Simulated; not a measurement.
# The vacancy V_N (site 2) in Be3N2 (P6_3/mmc) at charge +2, part 2 of 2

One charge state (+2) of a vacancy in Be3N2 (P6_3/mmc), run in a cell of 120 host atoms with 1 N taken out.

Plane-wave PAW DFT, PBEsol; relaxation and single points of a defect supercell at fixed charge in a uniform background.

So far: The starting structure; Relaxation, PBEsol.

## Step 3: Single point on the relaxed structure

Level of this step: plane-wave PAW DFT, PBEsol; single point of a charged defect supercell on the structure relaxed with PBEsol.

Defect states can disperse in a cell of this size, so the energy is taken again at a 2×2×2 shifted mesh, on the relaxed structure. This run also reports how far each state near the gap is spread, and the spin density at the nuclei.

The sampling is now a 2×2×2 shifted mesh.

The input, qp2_M1.point/input.yaml:

```yaml
crystal:
  checkpoint: "../qp2_M1.relax.run"
  host: checkpoint
total_charge: 2
basis:
  ecutwfc: 420
  xc_grid: 2
hamiltonian:
  xc: pbesol
kpoints:
  mp_grid: { grid: [2, 2, 2], shift: [0.5, 0.5, 0.5] }
magnetization:
  spin_polarized: true
  initial_magnetization: 1
  spin_locking: { lock_magnetization: hard }
scf:
  occupations: { method: fermi_dirac, width: 0.01 }
  max_iter: 100
output:
  forces: true
  eigenvalues: true
  charged_corrections:
    epsilon: [4.54, 4.54, 5.47]
    static_epsilon: [11.71, 11.71, 32.82]
    defect_position: [0.5, 0.666667, 0.75]
  eigenstates: { localisation: true }
  populations: true
  efg: {}
checkpoint:
  read: "../qp2_M1.relax.run"
  write: "../qp2_M1.point.run"
  compress: false
  write_wavefunctions: false
  write_every: 100000
```

The run is started by

```bash
> dft run input.yaml --threads 4 --pin off --max-ram 7536MiB --backend cpu --events-out ev --progress --plain --runs-dir out
```

Numbers of over 12 decimals in the logs are rounded to 6 here.

Log:

```text
[...]
crystal.checkpoint: the structure is that of <dir>, a `relax` run, at its step 8: its result, under pbesol at a charge of 2 e; 119 atoms read, 0 with a starting moment; crystal.structure_sha256 for this input is
[...]
Crystal: 119 atoms, lattice volume = 812.349 Å³
Basis set: ecut = 420 eV, 15933 PW (Γ), exchange–correlation on 144×144×144 points (8 copies of the dense FFT grid, shifted against one another)
Bands: 308, of which v1, the nominal top of the filled ones, is band 189 counted from 1 (188 counted from 0)
Symmetry: 1 space group operations
[...]
k-points: 4 of 8 (time reversal used)
[...]
Starting moments: Σ|m| = 1 μB on 119 of 119 sites; this step starts from the density that it was given
[...]
iter 1 solved again at ethr=1.19e-7 eV; its pass at ethr=3.10e-3 eV (dr2=4.48e-4 eV) is discarded
[...]
SCF iter   6: F=-24441.659406 eV  HF=-24441.659406 eV  |F-HF|=5.75e-10  |Δ(HF+E_count)|=   8.37e-9  Δρ=3.55e-7 (↑3.55e-7 ↓3.25e-7)  dr2=2.16e-9  dr2_m=3.57e-10  M=1.000 μB ∫|m|=1.028 μB  ethr=1.38e-11  ⟨swp⟩=3.0  Hψ=5011  notcnv=0
SCF 1 converged in 6 iterations: F = -24441.659406 eV  dr2 = 2.16e-9
[...]
SCF converged after 6 iterations
Stability checked in part: among states of this total moment the steps that led to this state did not find it unstable. No probe was made; neither looks for a lower state of another moment (fixed_total_moment; see scf.lower_state_search)
Magnetization: 1.0000 μB (189.0000 up, 188.0000 down)
Absolute magnetization: 1.0289 μB (∫|ρ↑−ρ↓|, with the PAW one-centre terms)
[...]
Per-site moments (μB) at R_I (Å): [(8.161168259875421e-5, 0.682681), (3.5200966136492804e-5, 0.686109), (-5.487989491394621e-6, 0.682726), [... 116 left out ...]
Free energy (F): -24441.659406 eV
[...]
Internal energy: -24441.659406 eV  (E = F + TS)
E sigma→0 (E₀):  -24441.659406 eV
Fermi energy:    8.695141 (↑ 9.814067, ↓ 8.412108) eV
[...]
--- Forces (eV/Å), atoms counted from 1 ---
  atom   1  Be    -0.00069779    -0.00891213    -0.00448691
  atom   2  Be     0.00078079    -0.00704070    -0.00127481
  [... 27 atoms left out ...]
  atom  30  N      0.00718728     0.00473830    -0.00972882
  [... 17 atoms left out ...]
  atom  48  Be     0.01079543    -0.00515252    -0.00271469
  [... 2 atoms left out ...]
  atom  51  N      0.00138043    -0.00448634     0.00699629
  [... 7 atoms left out ...]
  atom  59  N     -0.00856987     0.00146677    -0.00386268
  [... 34 atoms left out ...]
  atom  94  Be     0.00745592     0.00517932    -0.00180985
  [... 2 atoms left out ...]
  atom  97  Be    -0.00530102     0.01229684     0.00624688
  [... 8 atoms left out ...]
  atom 106  Be    -0.01274379    -0.00653587     0.00116099
  atom 107  Be     0.00143544     0.00058281     0.00551368
  [... 2 atoms left out ...]
  atom 110  N      0.00500784    -0.00664774    -0.01962652
  [... 1 atom left out ...]
  atom 112  N      0.00558976    -0.00880176     0.00315820
  [... 7 atoms left out ...]
  max |Σ_I F_I| component: 1.70e-5 eV/Å
--- PAW observables at the nuclei: V_zz in 10²¹ V/m², potentials from the cell's mean, atoms counted from 1 ---
  [... 58 lines on atoms farther from the defect left out ...]
  atom  30  N  V_zz =    +1.937574   η = 0.5708   by run symmetry: allowed
            electrostatic potential = -515.745900 V   contact ρ = 1401.461891 e/Å³   contact ρ_s (e/Å³): all electrons +0.009772, valence +0.028755
  [... 34 lines on atoms farther from the defect left out ...]
  atom  48  Be V_zz =    -1.053464   η = 0.7189   by run symmetry: allowed
[...]
atom  51  N  V_zz =    +0.606043   η = 0.4367   by run symmetry: allowed
[...]
atom  59  N  V_zz =    +1.921514   η = 0.5614   by run symmetry: allowed
[...]
atom  94  Be V_zz =    +0.732286   η = 0.1811   by run symmetry: allowed
[...]
atom  97  Be V_zz =    +0.631199   η = 0.2415   by run symmetry: allowed
[...]
atom 106  Be V_zz =    -1.048086   η = 0.7375   by run symmetry: allowed
[...]
atom 107  Be V_zz =    -1.057090   η = 0.7058   by run symmetry: allowed
[...]
atom 110  N  V_zz =    +0.609567   η = 0.4003   by run symmetry: allowed
[...]
atom 112  N  V_zz =    +0.756012   η = 0.3576   by run symmetry: allowed
[...]
F Makov-Payne    = n/a  (the rows are of the electrons' constant alone; dft place-levels tells what screens the charge)
[...]
--- Band table (eV; the first three rows and the last of 8) ---
[...]
[... further k-points left out ...]
--- Löwdin populations: 119 sites ---
  site symbol       q [e]    m [muB]
     0     Be      0.5184     0.0000
     1     Be      0.5172     0.0000
  [... 27 atoms left out ...]
    29      N      6.8601     0.0170
  [... 17 atoms left out ...]
    47     Be      0.5950     0.0800
  [... 2 atoms left out ...]
    50      N      6.7610     0.0360
  [... 7 atoms left out ...]
    58      N      6.8604     0.0164
  [... 34 atoms left out ...]
    93     Be      0.5932     0.0780
  [... 2 atoms left out ...]
    96     Be      0.6100     0.0848
  [... 8 atoms left out ...]
   105     Be      0.5934     0.0791
   106     Be      0.5961     0.0808
  [... 2 atoms left out ...]
   109      N      6.7609     0.0361
  [... 1 atom left out ...]
   111      N      6.7601     0.0313
  [... 7 atoms left out ...]
  spilling = 0.049745 (of n_electrons = 377.000000)
```

Elapsed: 3.9 min, on 4 threads of Arm Neoverse V2, shared host; peak memory 5.1 GiB; 14 min of CPU time.

Under PBEsol at a 2×2×2 shifted mesh the largest force component on this structure is 0.02 eV/Å.

States next to the filling edge at the first k-point, on the run's own zero (eigenstates.tsv). The participation number counts the atoms that a state is spread over, of 119; bands count from 0.

```tsv
spin	band	energy (eV)	occupation	participation	largest share on	share
down	182	7.051	1.00	57.1	N117	0.04
down	183	7.183	1.00	52.1	N28	0.05
down	184	7.241	1.00	43.6	N26	0.06
down	185	7.289	1.00	58.1	N115	0.05
down	186	7.312	1.00	50.8	N117	0.05
down	187	7.570	1.00	49.2	N26	0.04
down	188	9.143	0.00	13.5	Be97	0.12
down	189	11.824	0.00	35.6	Be94	0.11
down	190	12.204	0.00	108.2	Be91	0.01
down	191	12.268	0.00	90.7	Be78	0.02
down	192	12.470	0.00	72.5	Be94	0.05
up	183	7.174	1.00	52.2	N28	0.05
up	184	7.234	1.00	43.2	N26	0.06
up	185	7.281	1.00	58.9	N115	0.04
up	186	7.306	1.00	49.9	N117	0.05
up	187	7.565	1.00	48.4	N26	0.04
up	188	8.263	1.00	17.1	Be97	0.10
up	189	11.522	0.00	17.1	Be94	0.17
up	190	12.182	0.00	107.4	Be48	0.02
up	191	12.250	0.00	95.4	Be33	0.02
up	192	12.355	0.00	79.5	Be94	0.04
up	193	12.698	0.00	62.6	Be106	0.06
```

Under PBEsol at the first k-point of a 2×2×2 shifted mesh, the highest filled state is spin up, spread over 17 of 119 atoms, and the lowest empty one, 0.88 eV above it, is spin down, spread over 13 of 119 atoms.

Valence electrons by atom (Löwdin), nearest atoms first, with the excess over far atoms of the same element, which can also hold differences between inequivalent host sites (the log counts sites from 0):

```tsv
atom	distance from the centre (Å)	electrons	excess
Be106	1.81	0.593	0.075
Be48	1.81	0.595	0.077
Be107	1.82	0.596	0.078
Be97	1.87	0.610	0.092
Be94	1.91	0.593	0.075
N112	2.76	6.760	-0.064
N51	2.77	6.761	-0.063
N110	2.78	6.761	-0.063
```

The atoms' spheres hold 0.30 of the 1 μB, none over 0.03 μB.

Isotropic hyperfine couplings from the contact spin densities (Fermi contact term with core polarisation, no dipolar part), the largest:

```tsv
atom	isotope	distance from the centre (Å)	contact spin density (e/Å³)	A (MHz)
Be97	9Be	1.87	0.0758	-7.1
Be94	9Be	1.91	0.0654	-6.1
Be107	9Be	1.82	0.0616	-5.7
Be48	9Be	1.81	0.0596	-5.5
Be106	9Be	1.81	0.0550	-5.1
N112	14N	2.76	0.0544	2.6
N51	14N	2.77	0.0536	2.6
N110	14N	2.78	0.0535	2.6
Be76	9Be	3.29	0.0256	-2.4
Be108	9Be	3.29	0.0234	-2.2
```

From the caveats of place-levels on the PBEsol run of this state at a 2×2×2 shifted mesh, each cut to its opening words:

- charge +2 (1 μB): it parts from the run at its places by a charge that spreads by about 1.8 Å along one vector (1.5 Å or more is wide), by its potential at epsilon [4.54, 4.54, [...]
- charge +2 (1 μB): its displacements don't fall off away from the defect: farther atoms stand 0.055 Å off the host's places

## Step 4: Results

| Quantity | Value |
| --- | --- |
| charge | +2 |
| total moment | 1.00 μB, locked in the input |
| energy gained in the first finished relaxation of this state as set up | 4.02 eV, from the randomly displaced start |
| largest displacement from the ideal sites | 0.40 Å |
| atoms nearest to the centre | Be 1.81, Be 1.81, Be 1.82, Be 1.87, Be 1.91, N 2.76, N 2.77, N 2.78, N 2.82, N 2.82, N 2.82 Å |
| correction by place-levels, image charge and alignment (PBEsol) | 0.28 eV |
| highest filled state at the first k-point | spin up, spread over 17 of 119 atoms |
| lowest empty state at the first k-point | 0.88 eV above it, spin down, spread over 13 of 119 atoms |
| largest contact hyperfine coupling | -7.1 MHz (9Be, Be97) |

**Reading.** At charge +2 the cell relaxes by 4.02 eV from its start (a figure that depends in part on that start) in its first finished relaxation; after the last one (PBEsol) atoms stand up to 0.40 Å from the ideal sites; at the first k-point the highest filled state is spread over 17 of 119 atoms and the lowest empty one lies 0.88 eV above it. place-levels (PBEsol) holds charge +2 at 1 μB, and puts (+3/+2) at 0.06 eV and (+2/+1) at 0.22 eV above the valence top, with a gap of 3.25 eV. The energy fell by 4.023 eV from the randomly displaced start; against the sites as typed, Be48 ends farthest off, by 0.40 Å, once the mean shift is taken out. Against a neutral run at the same places, place-levels reads the difference in charge as wide (1.84 Å where it is widest against the cell, wide from 1.47 Å); the carrier so read can be that of either run. Keep in mind: PBEsol makes the gap too small and tends to spread out bound carriers.

[Logs are printed without paths, hosts, clocks, repeated set-up lines and the standing remarks that a program may print on its own settings, such as how far it seeks lower states.]

[Hosts, paths, dates, database ids (printed as entryN), source tags and the programs' standing remarks are cut or masked in the printed files.]

[A defect's name tells the site on which it was built; relaxed atoms can leave that site.]

[For some hosts the program warned that the k-mesh of the response run may be too coarse for force constants and the static dielectric constant; such warnings are not shown here.]
